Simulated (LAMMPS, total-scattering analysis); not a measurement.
# Assigning the peaks of a pair distribution function

The sample: 40SiO2-39Al2O3-21TiO2 (mol %) (Si 10.5, Al 20.7, Ti 5.5, O 63.2 atom %) at 2000 K, zero pressure, ρ₀ = 0.0818 Å⁻³. The data come from classical molecular dynamics (LAMMPS) with the Morse and Coulomb pair potential with partial charges (Pedone, Malavasi, Menziani, Cormack and Segre, J. Phys. Chem. B 110, 11780 (2006)). The average runs over 8.0 ps of 598 atoms. It is a slowly flowing liquid; how it was made: 598 atoms placed at random at 2.62 g/cm^3, melted at 4000 K for 8 ps, cooled at 200 K/ps. Whether this temperature lies above the real melting point isn't tested here; fast cooling can keep a melt undercooled.

S(Q) is the Faber–Ziman total, Σ ci cj fi fj (Sij − 1)/⟨f⟩² + 1. Below 4 Å⁻¹ the partials are summed on the cell's own reciprocal vectors (from 0.32 Å⁻¹) and folded with a Gaussian of σ = 0.07 Å⁻¹; above it they are transforms of g(r) out to 9.6 Å, tapered over the last 40 %. X-rays take neutral-atom form factors, neutrons coherent lengths (Si 4.15071, Al 3.449, Ti -3.37, O 5.8037 fm). G(r) = 4πrρ₀[g(r) − 1] carries the resolution of a Lorch-windowed transform up to 20 Å⁻¹. The patterns are simulated, not measured. The potential has fixed partial charges and no three-body term, so angles and changes of cation coordination with composition are its weak points, and some glasses come out too dense.

```csv
Q (Å⁻¹),X-ray,neutron
0.6,0.04,0.10
0.9,0.08,0.12
1.2,0.16,0.05
1.5,0.47,0.25
1.8,1.08,0.55
2.1,1.09,0.58
2.4,0.77,0.70
2.7,0.58,1.74
3.0,0.67,1.10
3.3,0.69,0.73
3.6,0.83,0.67
3.9,1.04,0.78
4.2,1.26,0.90
4.5,1.44,1.16
4.8,1.37,1.37
5.1,1.09,1.35
5.4,0.89,1.15
5.7,0.84,0.94
6.0,0.87,0.82
6.3,0.89,0.79
6.6,0.90,0.83
6.9,0.92,0.91
7.2,0.97,1.00
7.5,1.04,1.06
7.8,1.09,1.09
8.1,1.10,1.07
8.4,1.08,1.04
8.7,1.04,1.02
9.0,1.00,1.01
9.3,0.97,1.00
9.6,0.95,1.00
9.9,0.96,1.00
10.2,0.97,0.98
10.5,0.97,0.97
10.8,0.99,0.96
11.1,1.00,0.97
11.4,1.02,0.99
11.7,1.02,1.01
12.0,1.02,1.02
```

G(r):

```
r (Å)  X-ray  neutron
  1.0  -1.05    -1.03
  1.1  -1.15    -1.12
  1.2  -1.23    -1.23
  1.3  -1.21    -1.26
  1.4  -0.85    -0.85
  1.5   0.02     0.04
  1.6   1.16     0.86
  1.7   1.89     0.93
  1.8   1.66     0.18
  1.9   0.73    -0.73
  2.0  -0.32    -1.35
  2.1  -1.06    -1.70
  2.2  -1.44    -1.80
  2.3  -1.57    -1.54
  2.4  -1.50    -0.79
  2.5  -1.27     0.28
  2.6  -0.97     1.27
  2.7  -0.67     1.85
  2.8  -0.35     1.87
  2.9   0.00     1.54
  3.0   0.36     1.07
  3.1   0.66     0.61
  3.2   0.80     0.20
  3.3   0.72    -0.13
  3.4   0.46    -0.38
  3.5   0.14    -0.54
  3.6  -0.10    -0.61
  3.7  -0.19    -0.60
  3.8  -0.14    -0.53
  3.9   0.02    -0.42
  4.0   0.24    -0.31
  4.1   0.43    -0.22
  4.2   0.55    -0.15
  4.3   0.59    -0.11
  4.4   0.54    -0.05
  4.5   0.42     0.01
  4.6   0.23     0.08
  4.7   0.04     0.15
  4.8  -0.11     0.25
  4.9  -0.21     0.39
  5.0  -0.26     0.53
  5.1  -0.26     0.61
  5.2  -0.24     0.62
  5.3  -0.22     0.55
  5.4  -0.20     0.43
  5.5  -0.17     0.28
  5.6  -0.12     0.10
  5.7  -0.08    -0.08
  5.8  -0.08    -0.24
  5.9  -0.10    -0.37
  6.0  -0.13    -0.48
```

**Question.** Which pairs make the maxima of G(r) below 4.5 Å, and what can the data say of the number of neighbours?

Each pair enters with the weight ci cj fi fj (2 − δij)/⟨f⟩², taking f = Z for X-rays at Q = 0: O–O 0.23 / 0.63; Al–O 0.25 / 0.24; Si–O 0.14 / 0.15; Ti–O 0.11 / -0.06; Si–Al 0.07 / 0.03; Al–Al 0.07 / 0.02; Al–Ti 0.06 / -0.01; Si–Ti 0.03 / -0.01 (X-ray / neutron).

| radiation | maximum (Å) | G (Å⁻²) | pairs that make it (share of the curvature of G, each pair at the same resolution) |
| --- | --- | --- | --- |
| X-ray | 1.73 | 1.93 | Al–O 55 %, Ti–O 25 %, Si–O 20 % |
| X-ray | 3.22 | 0.81 | Si–Al 37 %, Si–Ti 21 %, Al–Al 18 %, Al–Ti 13 % |
| X-ray | 4.30 | 0.59 | Al–O 45 %, Ti–O 24 %, Si–O 21 % |
| neutron | 1.66 | 1.02 | Si–O 58 %, Al–O 41 % |
| neutron | 2.75 | 1.92 | O–O 98 % |

The first shell (Si–O, 1.59 Å) shares its range with Al–O (1.71 Å) and Ti–O (1.78 Å), so its area is a weighted sum. The maxima can be assigned, but 2 totals can't separate 10 partials, so the counts below come from the model itself.

Ti–O pairs have negative neutron weight and pull G(r) down where they lie.

From the coordinates:

| pair | first peak (Å) | g there | first minimum (Å) | g there | neighbours |
| --- | --- | --- | --- | --- | --- |
| Si–O | 1.59 | 8.8 | 2.04 | 0.22 | 4.0 O per Si, 0.7 Si per O |
| Al–O | 1.71 | 5.3 | 2.56 | 0.30 | 4.4 O per Al, 1.5 Al per O |
| Ti–O | 1.78 | 6.1 | 2.64 | 0.20 | 4.6 O per Ti, 0.4 Ti per O |
| O–O | 2.70 | 2.6 | 3.80 | 0.59 | 11.5 |
| Si–Si | 3.08 | 2.4 | 3.64 | 0.44 | 1.1 |
| Al–Al | 3.10 | 2.7 | 4.10 | 0.64 | 5.0 |
| Si–Al | 3.12 | 3.0 | 3.78 | 0.64 | 3.9 Al per Si, 2.0 Si per Al |
| Si–Ti | 3.32 | 3.0 | 3.96 | 0.72 | 1.0 Ti per Si, 1.9 Si per Ti |
| Al–Ti | 3.36 | 2.4 | 4.12 | 0.61 | 1.2 Ti per Al, 4.6 Al per Ti |
| Ti–Ti | 3.46 | 3.0 | 3.98 | 0.55 | 1.1 |

Bonded neighbours (only these pairs count: cutoffs Si–O 2.04 Å, Al–O 2.56 Å, Ti–O 2.64 Å): Si: 3 7.9 %, 4 92 %; Al: 3 1.0 %, 4 55 %, 5 37 %, 6 6.9 %; Ti: 4 49 %, 5 40 %, 6 9.8 %, 7 0.8 %; O: 1 0.6 %, 2 49 %, 3 46 %, 4 4.0 %. For Al–O g doesn't fall to zero at the cutoff, so those shares hang on where it is put. Oxygen by network formers bound (Si, B, P, Ge and Al count): none 2.4 %, one 16 %, two 49 %, three or more 32 %. O–Si–O peak at 106°, O–Al–O peak at 98° and Al–O–Al peak at 116°. These counts come from 4 frames.

Anions around each cation, with the position of the first peak: Ti 4.6 (Ti–O 1.78 Å, to 2.64 Å), Al 4.4 (Al–O 1.71 Å, to 2.56 Å) and Si 4.0 (Si–O 1.59 Å, to 2.04 Å). The weights that differ most between the probes (X-ray, neutron): O–O 0.23 and 0.63, Ti–O 0.11 and -0.06 and Al–Ti 0.06 and -0.01. At 2.71 Å⁻¹ neutrons show a peak (1.74) where X-rays give 0.58: term by term, w(S − 1) with f = Z as a rough X-ray weight: O–O +1.55 against +0.58, Ti–O +0.15 against -0.27 and Al–Al +0.03 against +0.10 (neutron against X-ray).

Cost of the run (LAMMPS, dynamics of 27356 steps in all, Ti33Al124Si63O378, 598 atoms): 63 s of wall time on 1 thread of Intel Xeon 6975P-C (Granite Rapids), shared host.

[Logs are printed without paths, hosts, clocks, repeated set-up lines and the standing remarks that a program may print on its own settings, such as how far it seeks lower states.]
